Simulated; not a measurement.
**Moving the knobs of a GW run on Al2ZnO4 (Gahnite)**

Aim: change settings of a G0W0 run on Al2ZnO4 (Gahnite) and see what moves.

Program: an electronic-structure code. Level of theory: G0W0 on LDA, plane waves, PAW; PAW set soft_1. Results are calculated unless marked as measured.

## (1) Set-up

The structure is cubic, space group Fd-3m (No. 227). The conventional cell has a = 8.085 Å, b = 8.085 Å, c = 8.085 Å, α = 90.00°, β = 90.00°, γ = 90.00°. Al has 6 O at 1.91 Å nearest. Nearest to Zn lie 4 O at 1.95 Å. O has 3 Al at 1.91 Å and 1 Zn at 1.95 Å nearest. Farther neighbours and most contacts between anions are not listed.

As a file:

```cif
data_structure
_symmetry_space_group_name_H-M 'Fd-3m:1'
_symmetry_Int_Tables_number 227
_cell_length_a 8.0854
_cell_length_b 8.0854
_cell_length_c 8.0854
_cell_angle_alpha 90.000
_cell_angle_beta 90.000
_cell_angle_gamma 90.000
_cell_volume 528.57
loop_
_atom_site_label
_atom_site_type_symbol
_atom_site_symmetry_multiplicity
_atom_site_Wyckoff_symbol
_atom_site_fract_x
_atom_site_fract_y
_atom_site_fract_z
_atom_site_occupancy
Al1 Al 16 d 0.12500 0.62500 0.12500 1
Zn1 Zn 8 a 0.25000 0.25000 0.25000 1
O1 O 32 e 0.38940 0.38940 0.38940 1
```

The cell and positions come from the Crystallography Open Database and are kept as given unless a step says otherwise.

## (2) The base run: 2×2×2 mesh, 336 empty bands, screening to 108 eV, PAW set soft_1 files

G0W0 replaces the xc potential by the self-energy, built once from these orbitals. Only a window of levels is corrected, while the sums run over the empty bands that the input names. This step takes PAW set soft_1 files.

The input, input.yaml:

```yaml
crystal:
  lattice:
    - [0.0, 4.0427, 4.0427]
    - [4.0427, 0.0, 4.0427]
    - [4.0427, 4.0427, 0.0]
  atoms:
    - { symbol: Al, position: [0.125, 0.125, 0.125] }
    - { symbol: Al, position: [0.625, 0.125, 0.125] }
    - { symbol: Al, position: [0.125, 0.125, 0.625] }
    - { symbol: Al, position: [0.125, 0.625, 0.125] }
    - { symbol: Zn, position: [0.75, 0.75, 0.75] }
    - { symbol: Zn, position: [0.5, 0.5, 0.5] }
    - { symbol: O, position: [0.8894, 0.8894, 0.8894] }
    - { symbol: O, position: [0.9182, 0.3606, 0.3606] }
    - { symbol: O, position: [0.8894, 0.8894, 0.3318] }
    - { symbol: O, position: [0.3606, 0.9182, 0.3606] }
    - { symbol: O, position: [0.3318, 0.8894, 0.8894] }
    - { symbol: O, position: [0.3606, 0.3606, 0.3606] }
    - { symbol: O, position: [0.8894, 0.3318, 0.8894] }
    - { symbol: O, position: [0.3606, 0.3606, 0.9182] }
kpoints:
  mp_grid: { grid: [2, 2, 2] }
hamiltonian:
  xc: lda
  pseudopotentials: { kind: paw, paw: { folder: soft_1 }, xc_functional: pbe }
scf:
  occupations: { method: fixed }
gw:
  n_empty_bands: 336
  ecut_chi: 108
  qp_bands: [v4, c4]
  qp_kpoints: band_edges
  screening: { model: contour_deformation }
```

Launch:

```sh
$ dft run input.yaml --threads 3 --pin off --max-ram 92160MiB --backend cuda --events-out ev --progress --plain --runs-dir out --devices 1 --max-vram 13GiB
```

Numbers of over 12 decimals in the logs are rounded to 6 here.

The log of the run:

```text
GPUs: using 1 of 1 available (devices: 1).
Engine: dft, x86_64-unknown-linux-gnu
Pseudopotentials: kind: paw
Pseudopotential: Al, paw, valence charge 3, recommended cutoff 420 eV (normal), soft_1/Al.paw
Pseudopotential: Zn, paw, valence charge 12, recommended cutoff 420 eV (normal), soft_1/Zn.paw
Pseudopotential: O, paw, valence charge 6, recommended cutoff 420 eV (normal), soft_1/O.paw
Functional definition: SPW92
  exchange = slater_x
  correlation = pw_c
device memory: the entry about to start is reckoned to put 2.9 GiB on a device that reports 46.2 GiB free (of which the cap on the GPU budget leaves the run 13.0 GiB)
GPU FFT provider: cuFFT
GPU libraries: cuBLAS 13.8.2, cuFFT 12.4.0, cuSOLVER 12.3.4
Crystal: 14 atoms, lattice volume = 132.143 Å³
Basis set: ecut = 420 eV, 2637 PW (Γ)
Bands: 56, of which v1, the nominal top of the filled ones, is band 42 counted from 1 (41 counted from 0)
Symmetry: 48 space group operations
Space group: Fd-3m (ITA 227), of the structure as read, at distance tolerance 5.1e-5 Å
k-points: 3 of 8
Non-local potential: Al, projectors of the file, l = 0: 2, l = 1: 2, l = 2: 1
Non-local potential: Zn, projectors of the file, l = 0: 2, l = 1: 2, l = 2: 3, l = 3: 1
Non-local potential: O, projectors of the file, l = 0: 2, l = 1: 2, l = 2: 1
PAW form: soft (Blöchl's): semilocal exchange-correlation on the pseudo side does not see the compensation charge
PAW frozen core: Al, regenerated for the run's functional, and the local potential with it (the file was generated under x = pbe(κ = 0.804, μ = 0.219515), c = pbe(β = 0.066725))
PAW frozen core: Zn, regenerated for the run's functional, and the local potential with it (the file was generated under x = pbe(κ = 0.804, μ = 0.219515), c = pbe(β = 0.066725))
PAW frozen core: O, regenerated for the run's functional, and the local potential with it (the file was generated under x = pbe(κ = 0.804, μ = 0.219515), c = pbe(β = 0.066725))
PAW one-centre angular grid: Al, 110 points (default); XC on 64 Gauss nodes
PAW one-centre angular grid: Zn, 590 points (default); XC on 64 Gauss nodes
PAW one-centre angular grid: O, 110 points (default); XC on 64 Gauss nodes
Initial density: superposition of atomic densities (chi_scale 0.1, normalization cell, long waves kept (reshape's long-wave potential 0.23 eV rms))
Initial wavefunctions: pseudopotential atomic-orbital guess
GPU buffer pool allocated for 64000 grid points (all kernels)
GPU transforms: local potential and band sums: pruned to the plane-wave sphere, on 40×40×40
Functional: x = slater, c = lda
SCF iter   1: F=—  HF=-13009.594430 eV  |F-HF|=—  |Δ(HF+E_count)|=         —  Δρ=1.24e-1  dr2=1.44e1  ethr=3.10e-3  ⟨swp⟩=5.0  Hψ=588  notcnv=0  defer=33
[...]
NSCF: frozen V_eff on 1 k-points
device memory: the entry about to start is reckoned to put 0.8 GiB on a device that reports 43.0 GiB free (of which the cap on the GPU budget leaves the run 13.0 GiB)
NSCF: frozen V_eff on 1 k-points
SCF converged after 9 iterations
Free energy (F): -13004.513342 eV
Harris-Foulkes:  -13004.513342 eV  (|F-HF|=6.08e-9)
Internal energy: -13004.513342 eV  (E = F + TS)
E sigma→0 (E₀):  -13004.513342 eV
Fermi energy:    7.113658 eV
--- Per-component energies (eV) ---
  E_band       = 110.446880
  E_kinetic    = 1763.594573
  E_local      = -6582.901491  (includes V_loc(G=0)·N_el)
  E_nonlocal   = 2128.995831
  E_hartree    = 2493.460511
  E_xc         = -878.094573
  E_vxc        = -958.360817  (∫ρ·V_xc dr)
  E_paw        = -6654.240114  (= ΣΔE_a)
  E_vpaw       = -1227.799787  (= ΣTr[D̂ρ^β])
  E_aug_tail   = 0.006229  (compensation charges beyond the density's cutoff)
  E_ewald      = -5279.446833
  E_core_change = 4.112525  (= ΣΔE_core)
  E_smearing   = -0.000000  (= −TS)
  E_closure    = 0.000000  (closes the sum)
  Σ components = -13004.513342   (vs F -13004.513342, Δ=0.00e0)
--- Band table (eV) ---
  k-point 0: bands = [... 38 lower, 6.5910, 7.1137, 7.1137, 7.1137, 11.1204, 14.2541, 14.7724, 14.7724, ... 10 higher]
  k-point 1: bands = [... 38 lower, 6.7022, 6.7022, 6.8153, 6.8153, 13.2404, 13.4365, 15.3884, 15.8165, ... 10 higher]
  k-point 2: bands = [... 38 lower, 6.3776, 6.3776, 6.5917, 6.5917, 13.9040, 13.9040, 15.9340, 15.9340, ... 10 higher]
--- G₀W₀: contour deformation, 6 samples at zero and on the imaginary axis and 2 off it, 8 q-points, 336 empty bands' worth ---
  eigenvalues of the whole cell's RPA ε∞ on this k-mesh (on a slab, of 1 + 4πα/V) = 3.7178, 3.7178, 3.7178; static W/v taken at q = 0 is 0.268975
  bands read: the sum over 378 bands ends inside a degenerate multiplet in 2 slots, whose members it reads at an even weight; the widest, k=0: bands 378 to 380 (counted from 1) at 1/3 each
  gw.qp_kpoints: band_edges: 3 of 3 stored k-points solved, in 1 pass; an edge of the gap read off the rows below is read off those points alone
    ik  band        ε_KS         Σx   Σc(E_QP)       V_xc       Z   E_QP_lin       E_QP  E_QP is
     0    39      6.5910   -31.1020     5.0445   -24.8970  0.7872     5.4153     5.4305  root
     0    40      7.1137   -30.9398     4.9428   -24.9411  0.7883     6.0459     6.0578  root
     0    41      7.1137   -30.9398     4.9428   -24.9411  0.7883     6.0459     6.0578  root
     0    42      7.1137   -30.9398     4.9428   -24.9411  0.7883     6.0459     6.0578  root
     0    43     11.1204   -10.8628    -3.9750   -16.2286  0.8320    12.5276    12.5112  root
     0    44     14.2541    -9.9372    -4.8177   -16.5941  0.8317    16.1285    16.0932  root
     0    45     14.7724    -8.2642    -4.2581   -13.8481  0.8394    16.1150    16.0982  root
     0    46     14.7724    -8.2642    -4.2581   -13.8481  0.8394    16.1150    16.0982  root
[...]
2    43     13.9040   -11.4611    -4.1646   -17.3092  0.8190    15.6161    15.5875  root
     2    44     13.9040   -11.4611    -4.1646   -17.3092  0.8190    15.6161    15.5875  root
     2    45     15.9340    -9.6199    -4.3243   -15.4432  0.8223    17.4578    17.4329  root
     2    46     15.9340    -9.6199    -4.3243   -15.4432  0.8223    17.4578    17.4329  root
```

Wall time 12 s (1 × NVIDIA H100 80GB HBM3 (shared by 6 runs) with 3 threads of AMD EPYC 7R13 (Zen 3), shared host); peak memory 1.2 GiB; 8.6 s of CPU time.

In the SCF lines HF is the Harris–Foulkes energy and dr2 the Hartree energy of the density residual, in eV; the loop may stop once dr2 is under the threshold and the program's other checks hold. Hψ counts applications of the Hamiltonian.

This step gave:

```
bands summed                                 : 378
RPA ε∞ on this mesh (eigenvalues)            : 3.718, 3.718, 3.718
plane waves in the screening matrix          : 331
q-points in the mesh                         : 8
G0W0 gap on the mesh                         : 6.453 eV
k of the valence top                         : 0, 0, 0
k of the conduction bottom                   : 0, 0, 0
starting gap on the mesh                     : 4.007 eV
Z at the valence top                         : 0.7883
Z at the conduction bottom                   : 0.8320
least direct G0W0 gap on the computed points : 6.453 eV
```

The gap on the mesh goes from 4.01 eV to 6.45 eV, a correction of +2.45 eV. Between the two edge states, bare exchange in place of the xc potential would open the gap by 11.36 eV, and correlation takes back 8.92 eV.

## (3) Variant: plasmon pole at a typed frequency

Edit input.yaml of step 2 so:

```diff
@@ -28,6 +28,7 @@
 gw:
-  n_empty_bands: 336
-  ecut_chi: 108
+  n_empty_bands: 300
+  ecut_chi: 100
   qp_bands: [v4, c4]
   qp_kpoints: band_edges
-  screening: { model: contour_deformation }
+  screening: { model: godby_needs }
+  plasmon_pole_fit_frequency: 25
```

The log of the run:

```text
GPUs: using 1 of 1 available (devices: 1).
[...]
GPU FFT provider: cuFFT
GPU libraries: cuBLAS 13.8.2, cuFFT 12.4.0, cuSOLVER 12.3.4
Crystal: 14 atoms, lattice volume = 132.143 Å³
Basis set: ecut = 420 eV, 2637 PW (Γ)
Bands: 56, of which v1, the nominal top of the filled ones, is band 42 counted from 1 (41 counted from 0)
[... 1 set-up line as in the run before ...]
[...]
k-points: 3 of 8
[...]
GPU buffer pool allocated for 64000 grid points (all kernels)
[...]
SCF iter   1: F=—  HF=-13009.594430 eV  |F-HF|=—  |Δ(HF+E_count)|=         —  Δρ=1.24e-1  dr2=1.44e1  ethr=3.10e-3  ⟨swp⟩=5.0  Hψ=588  notcnv=0  defer=33
[...]
SCF iter   9: F=-13004.513342 eV  HF=-13004.513342 eV  |F-HF|=6.08e-9  |Δ(HF+E_count)|=   1.55e-8  Δρ=3.46e-6  dr2=1.36e-8  ethr=1.19e-10  ⟨swp⟩=15.3  Hψ=893  notcnv=0
SCF 1 converged in 9 iterations: F = -13004.513342 eV  dr2 = 1.36e-8
[...]
NSCF: frozen V_eff on 3 k-points
[...]
G₀W₀ screening: q 1/3
[... further progress lines ...]
[...]
SCF converged after 9 iterations
Free energy (F): -13004.513342 eV
[...]
Internal energy: -13004.513342 eV  (E = F + TS)
E sigma→0 (E₀):  -13004.513342 eV
Fermi energy:    7.113658 eV
[...]
--- Band table (eV) ---
  k-point 0: bands = [... 38 lower, 6.5910, 7.1137, 7.1137, 7.1137, 11.1204, 14.2541, 14.7724, 14.7724, ... 10 higher]
  k-point 1: bands = [... 38 lower, 6.7022, 6.7022, 6.8153, 6.8153, 13.2404, 13.4365, 15.3884, 15.8165, ... 10 higher]
  k-point 2: bands = [... 38 lower, 6.3776, 6.3776, 6.5917, 6.5917, 13.9040, 13.9040, 15.9340, 15.9340, ... 10 higher]
--- G₀W₀: ω_p = 25.0000 eV, 8 q-points, 300 empty bands' worth ---
[...]
GN-PPA: 201586/732677 pairs with Re ω̃² < 0 across q-mesh
[...]
0    39      6.5910   -31.1020     5.0840   -24.8970  0.8010     5.4614     5.4700  root
     0    40      7.1137   -30.9398     4.9942   -24.9411  0.8014     6.1028     6.1092  root
     0    41      7.1137   -30.9398     4.9942   -24.9411  0.8014     6.1028     6.1092  root
     0    42      7.1137   -30.9398     4.9942   -24.9411  0.8014     6.1028     6.1092  root
     0    43     11.1204   -10.8628    -3.9261   -16.2286  0.8422    12.5684    12.5601  root
     0    44     14.2541    -9.9372    -4.7191   -16.5941  0.8438    16.2090    16.1919  root
     0    45     14.7724    -8.2642    -4.2034   -13.8481  0.8522    16.1613    16.1528  root
     0    46     14.7724    -8.2642    -4.2034   -13.8481  0.8522    16.1613    16.1528  root
[...]
2    43     13.9040   -11.4611    -4.0780   -17.3092  0.8311    15.6938    15.6743  root
     2    44     13.9040   -11.4611    -4.0780   -17.3092  0.8311    15.6938    15.6743  root
     2    45     15.9340    -9.6199    -4.2386   -15.4432  0.8431    17.5394    17.5186  root
     2    46     15.9340    -9.6199    -4.2386   -15.4432  0.8431    17.5394    17.5186  root
```

Elapsed: 7.7 s, on 1 × NVIDIA H100 80GB HBM3 (shared by 6 runs) with 3 threads; peak memory 1.2 GiB; 11 s of CPU time.

The G0W0 gap on the mesh is 6.451 eV.

Against the base:

```tsv
setting	base	variant
empty bands	336	300
screening cutoff (eV)	108	100
frequency model	contour deformation	plasmon pole
plasmon pole fit frequency	-	25
```

```tsv
quantity	variant	base
starting gap on the mesh	4.007	4.007
G0W0 gap on the mesh	6.451	6.453
least direct G0W0 gap on the computed points	6.451	6.453
Z at the valence top	0.801	0.788
Z at the conduction bottom	0.842	0.832
```

## (4) Variant: accuracy level

Edit input.yaml of step 3 so:

```diff
@@ -32,3 +32,3 @@
   qp_kpoints: band_edges
-  screening: { model: godby_needs }
-  plasmon_pole_fit_frequency: 25
+  screening: { model: contour_deformation }
+accuracy: high
```

The log of the run:

```text
GPUs: using 1 of 1 available (devices: 1).
[...]
GPU FFT provider: cuFFT
GPU libraries: cuBLAS 13.8.2, cuFFT 12.4.0, cuSOLVER 12.3.4
Crystal: 14 atoms, lattice volume = 132.143 Å³
Basis set: ecut = 420 eV, 2637 PW (Γ)
Bands: 56, of which v1, the nominal top of the filled ones, is band 42 counted from 1 (41 counted from 0)
[... 1 set-up line as in the run before ...]
[...]
k-points: 3 of 8
[...]
GPU buffer pool allocated for 91125 grid points (all kernels)
[...]
SCF iter   1: F=—  HF=-13009.594460 eV  |F-HF|=—  |Δ(HF+E_count)|=         —  Δρ=1.24e-1  dr2=1.44e1  ethr=3.10e-3  ⟨swp⟩=5.0  Hψ=588  notcnv=0  defer=33
[...]
SCF iter   9: F=-13004.513347 eV  HF=-13004.513347 eV  |F-HF|=6.38e-9  |Δ(HF+E_count)|=   1.49e-8  Δρ=3.52e-6  dr2=1.39e-8  ethr=1.19e-10  ⟨swp⟩=15.3  Hψ=893  notcnv=0
SCF 1 converged in 9 iterations: F = -13004.513347 eV  dr2 = 1.39e-8
[...]
G₀W₀ screening: q 1/3
[... further progress lines ...]
[...]
SCF converged after 9 iterations
Free energy (F): -13004.513347 eV
[...]
Internal energy: -13004.513347 eV  (E = F + TS)
E sigma→0 (E₀):  -13004.513347 eV
Fermi energy:    7.113657 eV
[...]
--- Band table (eV) ---
  k-point 0: bands = [... 38 lower, 6.5910, 7.1137, 7.1137, 7.1137, 11.1204, 14.2541, 14.7724, 14.7724, ... 10 higher]
  k-point 1: bands = [... 38 lower, 6.7022, 6.7022, 6.8153, 6.8153, 13.2404, 13.4365, 15.3884, 15.8165, ... 10 higher]
  k-point 2: bands = [... 38 lower, 6.3776, 6.3776, 6.5917, 6.5917, 13.9040, 13.9040, 15.9340, 15.9340, ... 10 higher]
[...]
0    39      6.5910   -31.1020     5.0712   -24.8970  0.7876     5.4426     5.4572  root
     0    40      7.1137   -30.9398     4.9754   -24.9411  0.7888     6.0791     6.0904  root
     0    41      7.1137   -30.9398     4.9754   -24.9411  0.7888     6.0791     6.0904  root
     0    42      7.1137   -30.9398     4.9754   -24.9411  0.7888     6.0791     6.0904  root
     0    43     11.1204   -10.8628    -3.9670   -16.2286  0.8323    12.5361    12.5192  root
     0    44     14.2541    -9.9372    -4.7934   -16.5941  0.8317    16.1543    16.1175  root
     0    45     14.7724    -8.2642    -4.2474   -13.8481  0.8392    16.1261    16.1088  root
     0    46     14.7724    -8.2642    -4.2474   -13.8481  0.8392    16.1261    16.1088  root
[...]
2    43     13.9040   -11.4611    -4.1368   -17.3092  0.8193    15.6454    15.6154  root
     2    44     13.9040   -11.4611    -4.1368   -17.3092  0.8193    15.6454    15.6154  root
     2    45     15.9340    -9.6199    -4.3033   -15.4432  0.8224    17.4799    17.4539  root
     2    46     15.9340    -9.6199    -4.3033   -15.4432  0.8224    17.4799    17.4539  root
```

The job ended after 7.8 s (1 × NVIDIA H100 80GB HBM3 (shared by 6 runs) with 3 threads; peak memory 1.2 GiB).

The G0W0 gap on the mesh is 6.429 eV.

Against the base:

```tsv
setting	base	variant
empty bands	336	300
screening cutoff (eV)	108	100
accuracy	-	high
```

```tsv
quantity	variant	base
starting gap on the mesh	4.007	4.007
G0W0 gap on the mesh	6.429	6.453
least direct G0W0 gap on the computed points	6.429	6.453
Z at the valence top	0.789	0.788
Z at the conduction bottom	0.832	0.832
```

## (5) Summary of results

| Property | Result |
| --- | --- |
| base | 6.45 eV, 12 s |
| plasmon pole at a typed frequency | 6.45 eV, 7.7 s |
| accuracy level | 6.43 eV, 7.8 s |

What this shows: Plasmon pole at a typed frequency: the gap moves by −0.002 eV. The variant differs from the base in empty bands, screening cutoff, frequency model and plasmon pole fit frequency together, so the change can't be laid to one of them. Accuracy level: the gap moves by −0.02 eV. The variant differs from the base in empty bands, screening cutoff and accuracy together, so the change can't be laid to one of them. All runs here use a coarse mesh and modest cutoffs; they test settings and are not final values. The 2×2×2 mesh is coarse for this cell (its supercell is 11 Å along the shortest edge). The RPA ε∞ on it, from the LDA start, is 3.72; such meshes misread the long-range screening, most where the gap is narrow. A d shell, filled or nearly so, lies near the gap. One-shot GW converges very slowly in bands there, not always from below, and on a semilocal start the gap tends to come out low; starts rich in exact exchange can overshoot instead.

[Paths, hosts, dates, memory and timing lines, banners, echoed tables and standing remarks are left out of the program output.]

[Logs are printed without paths, hosts, clocks, repeated set-up lines and the standing remarks that a program may print on its own settings, such as how far it seeks lower states.]

[Runs of the session that timed out or met a known fault of the program may be left out.]

[Cells called generated may have been cut or substituted from an entry of the Crystallography Open Database or the Materials Project.]

[Hosts, paths, dates, database ids (printed as entryN), source tags and the programs' standing remarks are cut or masked in the printed files.]
